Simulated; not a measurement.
# CdS (F-43m): V_Cd, q = −1, part 2 of 2

One charge state (−1) of a vacancy in CdS (F-43m), run in a cell of 24 host atoms with 1 Cd taken out.

Plane-wave PAW DFT, r2SCAN; relaxation and single points of a defect supercell at fixed charge in a uniform background.

So far: The starting structure; Geometry, r2SCAN.

## Step 3: Levels and charges at this geometry

Level of this step: plane-wave PAW DFT, r2SCAN; single point of a charged defect supercell on the structure relaxed with r2SCAN; PAW set soft_1.

This run also reports how far each state near the gap is spread, and the spin density at the nuclei.

Input file qm1_M1.point/input.yaml:

```yaml
crystal:
  checkpoint: "../qm1_M1.relax.run"
  host: checkpoint
total_charge: -1
basis:
  ecutwfc: 500
  xc_grid: 2
hamiltonian:
  xc: r2scan
  pseudopotentials: { kind: paw, paw: { folder: soft_1 } }
kpoints:
  mp_grid: { grid: [2, 2, 2], shift: [0.5, 0.5, 0.5] }
magnetization:
  spin_polarized: true
  initial_magnetization: 1
  spin_locking: { lock_magnetization: hard }
scf:
  occupations: { method: fixed }
  max_iter: 100
output:
  forces: true
  eigenvalues: true
  charged_corrections:
    epsilon: 6.49
    static_epsilon: 10.34
    defect_position: [0.5, 0.5, 0.666667]
  eigenstates: { localisation: true }
  populations: true
  efg: {}
checkpoint:
  read: "../qm1_M1.relax.run"
  write: "../qm1_M1.point.run"
  compress: false
  write_wavefunctions: false
  write_every: 100000
```

Started as:

```console
$ dft run input.yaml --threads 4 --pin off --max-ram 7536MiB --backend cpu --events-out ev --progress --plain --runs-dir out
```

Numbers of over 12 decimals in the logs are rounded to 6 here.

The log of the run:

```text
[...]
crystal.checkpoint: the structure is that of <dir>, a `relax` run, at its step 4: its result, under r2scan at a charge of -1 e; 23 atoms read, 0 with a starting moment; crystal.structure_sha256 for this input is
Cd: output.efg is read without spin–orbit coupling, which moves field gradients at and beside such atoms by some per cent and up to a factor of two; PAW files take it under magnetization.noncollinear and magnetization.spin_orbit
[...]
Crystal: 23 atoms, lattice volume = 609.484 Å³
Basis set: ecut = 500 eV, 15465 PW (Γ), exchange–correlation on 128×128×192 points (8 copies of the dense FFT grid, shifted against one another)
Bands: 177, of which v1, the nominal top of the filled ones, is band 147 counted from 1 (146 counted from 0)
Symmetry: 1 space group operations
[...]
k-points: 4 of 8 (time reversal used)
[...]
Stability of the state it starts from, as read at its close in the collinear treatment: not read, because the mixer in use, unlike msr1, does not test its closes by its own steps (another_mixer); its run was given moments
Starting moments: Σ|m| = 1 μB on 23 of 23 sites; this step starts from the density that it was given
[...]
SCF iter   1: F=—  HF=-101829.682881 eV  |F-HF|=—  |Δ(HF+E_count)|=         —  Δρ=3.79e-7 (↑3.11e-7 ↓3.79e-7)  dr2=3.00e-9  dr2_τ=1.61e-11  dr2_m=3.78e-11  M=1.000 μB ∫|m|=1.140 μB  β_m=1.20  ethr=3.24e-12  ⟨swp⟩=3.2  Hψ=3541  notcnv=0
[...]
SCF iter   2: F=-101829.682881 eV  HF=-101829.682881 eV  |F-HF|=1.02e-10  |Δ(HF+E_count)|=  1.16e-10  Δρ=2.47e-7 (↑2.41e-7 ↓2.47e-7)  dr2=1.44e-9  dr2_τ=8.05e-12  dr2_m=2.75e-12  M=1.000 μB ∫|m|=1.140 μB  ethr=1.02e-12  ⟨swp⟩=2.0  Hψ=2234  notcnv=0
SCF 1 converged in 2 iterations: F = -101829.682881 eV  dr2 = 1.44e-9
[...]
this state was not tested for a lower state beside it, because the mixer in use, unlike msr1, does not test its closes by its own steps (another_mixer; see scf.mixing.algorithm and scf.lower_state_search)
SCF converged after 2 iterations
Magnetization: 1.0000 μB (147.0000 up, 146.0000 down)
Absolute magnetization: 1.1409 μB (∫|ρ↑−ρ↓|, with the PAW one-centre terms)
[...]
Per-site moments (μB) at R_I (Å): [(0.00039141, 1.050411), (0.036465, 1.058956), (0.000753698, 1.051419), [... 20 left out ...]
Free energy (F): -101829.682881 eV
[...]
Internal energy: -101829.682881 eV  (E = F + TS)
E sigma→0 (E₀):  -101829.682881 eV
Fermi energy:    5.680059 (↑ 5.590147, ↓ 5.680059) eV
[...]
--- Forces (eV/Å), atoms counted from 1 ---
  atom   1  Cd     0.00446777     0.00703664    -0.00819105
  atom   2  S      0.00717967     0.00455128    -0.00735481
  [... 1 atom left out ...]
  atom   4  S     -0.00554700    -0.00145519    -0.00109104
  [... 1 atom left out ...]
  atom   6  S     -0.00147976    -0.00615901    -0.00454659
  atom   7  Cd    -0.00267252    -0.00093848     0.00669401
  [... 1 atom left out ...]
  atom   9  Cd    -0.00379803     0.00586792    -0.00034938
  atom  10  S     -0.00346942    -0.00190679     0.00125879
  [... 2 atoms left out ...]
  atom  13  Cd     0.00469143     0.00504621    -0.00243699
  [... 1 atom left out ...]
  atom  15  Cd     0.00533701     0.00018980    -0.00521127
  atom  16  S     -0.00771068     0.00030020    -0.00179559
  [... 2 atoms left out ...]
  atom  19  Cd    -0.00290149    -0.00358758     0.00987968
  [... 1 atom left out ...]
  atom  21  Cd    -0.00378716     0.00045271    -0.00651590
  [... 2 atoms left out ...]
  max |Σ_I F_I| component: 1.51e-3 eV/Å
--- PAW observables at the nuclei: V_zz in 10²¹ V/m², potentials from the cell's mean, atoms counted from 1 ---
  [... 6 lines on atoms farther from the defect left out ...]
  atom   4  S  V_zz =    +1.108189   η = 0.4082   by run symmetry: allowed
            electrostatic potential = -1632.278203 V   contact ρ = 19869.807683 e/Å³   contact ρ_s (e/Å³): all electrons +0.393834, valence +0.345064
  [... 2 lines on atoms farther from the defect left out ...]
  atom   6  S  V_zz =    -5.350064   η = 0.0641   by run symmetry: allowed
[...]
atom   7  Cd V_zz =    -5.322156   η = 0.1150   by run symmetry: allowed
[...]
atom   9  Cd V_zz =    -4.224636   η = 0.1485   by run symmetry: allowed
[...]
atom  10  S  V_zz =    -2.987547   η = 0.7301   by run symmetry: allowed
[...]
atom  13  Cd V_zz =    -5.431096   η = 0.1169   by run symmetry: allowed
[...]
atom  15  Cd V_zz =    -4.056451   η = 0.1875   by run symmetry: allowed
[...]
atom  16  S  V_zz =    -3.041095   η = 0.6890   by run symmetry: allowed
[...]
atom  19  Cd V_zz =    -5.267851   η = 0.0578   by run symmetry: allowed
[...]
atom  21  Cd V_zz =    -3.713392   η = 0.1274   by run symmetry: allowed
[...]
--- Charged-cell corrections in eV (Makov–Payne, q = -1.000 e, ε = 6.490 of the electrons, 10.340 with the ions) ---
[...]
E_corr1          = +0.364690  (monopole, q²α_M/2εL)
  F Makov-Payne    = n/a  (the rows are of the electrons' constant alone; dft place-levels tells what screens the charge)
[...]
--- Band table (eV; the first three rows and the last of 8) ---
[...]
[... further k-points left out ...]
--- Löwdin populations: 23 sites ---
  site symbol       q [e]    m [muB]
     0     Cd     18.7194     0.0001
     1      S      7.1080     0.0507
  [... 1 atom left out ...]
     3      S      6.9659     0.2755
  [... 1 atom left out ...]
     5      S      7.0433     0.0719
     6     Cd     18.7192    -0.0002
  [... 1 atom left out ...]
     8     Cd     18.7186    -0.0011
     9      S      6.9607     0.2840
  [... 2 atoms left out ...]
    12     Cd     18.7191    -0.0002
  [... 1 atom left out ...]
    14     Cd     18.7183    -0.0011
    15      S      6.9627     0.2766
  [... 2 atoms left out ...]
    18     Cd     18.7185    -0.0004
  [... 1 atom left out ...]
    20     Cd     18.7159    -0.0011
  [... 2 atoms left out ...]
  spilling = 0.007396 (of n_electrons = 293.000000)
```

It took 26 s on 4 threads of AMD EPYC 9B14 (Zen 4), shared host; peak memory 3 GiB.

States next to the filling edge at the first k-point, on the run's own zero (eigenstates.tsv). The participation number counts the atoms that a state is spread over, of 23; bands count from 0.

```
spin  band  energy (eV)  occupation  participation  largest share on  share
down   140        4.849        1.00           13.5                S4   0.14
down   141        4.984        1.00           11.0               S22   0.19
down   142        5.088        1.00            8.0                S6   0.30
down   143        5.312        1.00           10.6                S6   0.18
down   144        5.470        1.00            3.5                S4   0.49
down   145        5.680        1.00            8.8                S6   0.27
down   146        5.794        0.00            4.5               S10   0.33
down   147        8.044        0.00           22.4               Cd3   0.06
down   148        9.514        0.00           16.2               Cd1   0.11
down   149        9.562        0.00           17.9              Cd15   0.12
down   150        9.565        0.00           17.5               Cd9   0.13
  up   141        4.862        1.00           13.2               S16   0.13
  up   142        4.991        1.00           11.2                S6   0.19
  up   143        5.084        1.00            7.4                S4   0.29
  up   144        5.153        1.00           11.0               S16   0.15
  up   145        5.458        1.00           14.5               S16   0.11
  up   146        5.590        1.00           10.5                S6   0.24
  up   147        8.008        0.00           22.4               Cd3   0.06
  up   148        9.501        0.00           16.2              Cd21   0.11
  up   149        9.535        0.00           18.2              Cd15   0.10
  up   150        9.541        0.00           18.7               Cd9   0.11
  up   151        9.578        0.00           19.1               S22   0.08
```

Valence electrons by atom (Löwdin), nearest atoms first, with the excess over far atoms of the same element, which can also hold differences between inequivalent host sites (the log counts sites from 0):

```
atom  distance from the centre (Å)  electrons  excess
  S6                          2.43      7.043  -0.083
 S16                          2.50      6.963  -0.164
  S4                          2.52      6.966  -0.160
 S10                          2.52      6.961  -0.166
Cd19                          4.07     18.719   0.001
Cd13                          4.07     18.719   0.002
 Cd7                          4.09     18.719   0.002
 Cd9                          4.10     18.719   0.001
```

The largest moments in the atoms' spheres: S10 0.20, S16 0.19, S4 0.19, S6 0.05, S2 0.04, S22 0.02 μB.

Isotropic hyperfine couplings from the contact spin densities (Fermi contact term with core polarisation, no dipolar part), the largest:

```
atom  isotope  distance from the centre (Å)  contact spin density (e/Å³)  A (MHz)
 Cd5    111Cd                          4.15                        -1.26    178.2
Cd17    111Cd                          4.15                        -1.09    153.9
Cd11    111Cd                          4.15                        -1.07    151.3
Cd21    111Cd                          4.10                       -0.555     78.3
Cd15    111Cd                          4.12                       -0.502     70.9
 Cd9    111Cd                          4.10                       -0.495     69.8
Cd19    111Cd                          4.07                       -0.232     32.7
 Cd7    111Cd                          4.09                       -0.200     28.2
Cd13    111Cd                          4.07                       -0.196     27.7
 S10      33S                          2.52                        0.429     21.9
```

From the caveats of place-levels on the r2SCAN run of this state at a 2×2×2 shifted mesh, each cut to its opening words:

- charge −1 (1 μB): it parts from the run at its places by a charge that spreads by about 3.8 Å along one vector (1.8 Å or more is wide), by its potential at epsilon 6.49, taken [...]
- charge −1 (1 μB): filled levels lie above empty ones at the fixed electron count
- charge −1 (1 μB): flagged: stability check not made

## Step 4: Outcome

```json
{
 "charge": "−1",
 "total moment": "1.00 μB, locked in the input",
 "energy gained in the first finished relaxation of this state as set up": "0.30 eV, from the randomly displaced start",
 "largest displacement from the ideal sites": "0.12 Å",
 "atoms nearest to the centre": "S 2.43, S 2.50, S 2.52, S 2.52, Cd 4.07, Cd 4.07, Cd 4.09, Cd 4.10, Cd 4.10, Cd 4.12 Å",
 "states at the filling edge": "highest filled above lowest empty",
 "largest moment in an atom's sphere": "0.20 μB on S10; 2 others come within a tenth of that"
}
```

At charge −1 the cell relaxes by 0.30 eV from its start (a figure that depends in part on that start) in its first finished relaxation; after the last one (r2SCAN) atoms stand up to 0.12 Å from the ideal sites. place-levels (r2SCAN) holds charge −1 at 1 μB, and puts (0/−1) at 0.24 eV and (−1/−2) at 0.65 eV above the valence top, with a gap of 1.54 eV. The energy fell by 0.302 eV from the randomly displaced start; against the sites as typed, S6 ends farthest off, by 0.12 Å, once the mean shift is taken out. Against a neutral run at the same places, place-levels reads the difference in charge as wide (3.76 Å where it is widest against the cell, wide from 1.76 Å); the carrier so read can be that of either run. Under r2SCAN at a 2×2×2 shifted mesh, the highest filled level lies above the lowest empty one, over k-points or spin channels, which fixed occupations don't describe. Keep in mind: the images are only 8.3 Å apart; r2SCAN makes the gap too small and tends to spread out bound carriers; spin–orbit coupling, which can matter with heavy atoms, is left out.

[Logs are printed without paths, hosts, clocks, repeated set-up lines and the standing remarks that a program may print on its own settings, such as how far it seeks lower states.]

[Hosts, paths, dates, database ids (printed as entryN), source tags and the programs' standing remarks are cut or masked in the printed files.]

[A defect's name tells the site on which it was built; relaxed atoms can leave that site.]

[For some hosts the program warned that the k-mesh of the response run may be too coarse for force constants and the static dielectric constant; such warnings are not shown here.]
